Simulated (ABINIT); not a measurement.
An input for ABINIT 10.8.3 (MgO (P6_3mc)):

```
acell 3*1.0 Angstrom
rprim 
  3.307786986490 0.000000000027 0.000000000000
  -1.653893493269 2.864627560595 0.000000000000
  0.000000000000 0.000000000000 4.982881670000
ntypat 2
znucl 12 8
natom 4
typat 1 1 2 2
xred 
  0.333333333333 0.666666666667 0.002159740000
  0.666666666667 0.333333333333 0.502159740000
  0.333333333333 0.666666666667 0.402440260000
  0.666666666667 0.333333333333 0.902440260000
pp_dirpath "pseudos"
pseudos "Mg.upf, O.upf"
ecut 38
ngkpt 3 3 2
nshiftk 1
shiftk 0 0 0
kptopt 1
chksymbreak 0
istwfk *1
occopt 1
irdwfk 1
optdriver 3
nband 81
ecuteps 5.6
inclvkb 2
awtr 1
symchi 1
gwcalctyp 1
nfreqre 0
nfreqim 16
indata_prefix "in"
outdata_prefix "out"
tmpdata_prefix "tmp"
```

```sh
OMP_NUM_THREADS=1 mpirun -n 4 abinit run.abi > log
```

Question: Estimate wall time and host memory on 4 MPI ranks of Arm Neoverse V2, shared host.

It took 17 s; on shared hardware allow 8.7 s to 35 s. Peak host memory was 0.62 GiB.

[Paths, hosts, dates, memory and timing lines, banners, echoed tables and standing remarks are left out of the program output.]

[Logs are printed without paths, hosts, clocks, repeated set-up lines and the standing remarks that a program may print on its own settings, such as how far it seeks lower states.]

[Runs of the session that timed out or met a known fault of the program may be left out.]

[Hosts, paths, dates, database ids (printed as entryN), source tags and the programs' standing remarks are cut or masked in the printed files.]

[G0W0 gaps are taken among the corrected bands and points alone; a level outside them can change the order at an edge.]

[Where the unnamed code stands beside ABINIT at settings called matched, ABINIT's density can come from a denser mesh and the files from another edition; pairs whose starting gaps differed by over 0.03 eV were left out, so agreement reads better than it is.]
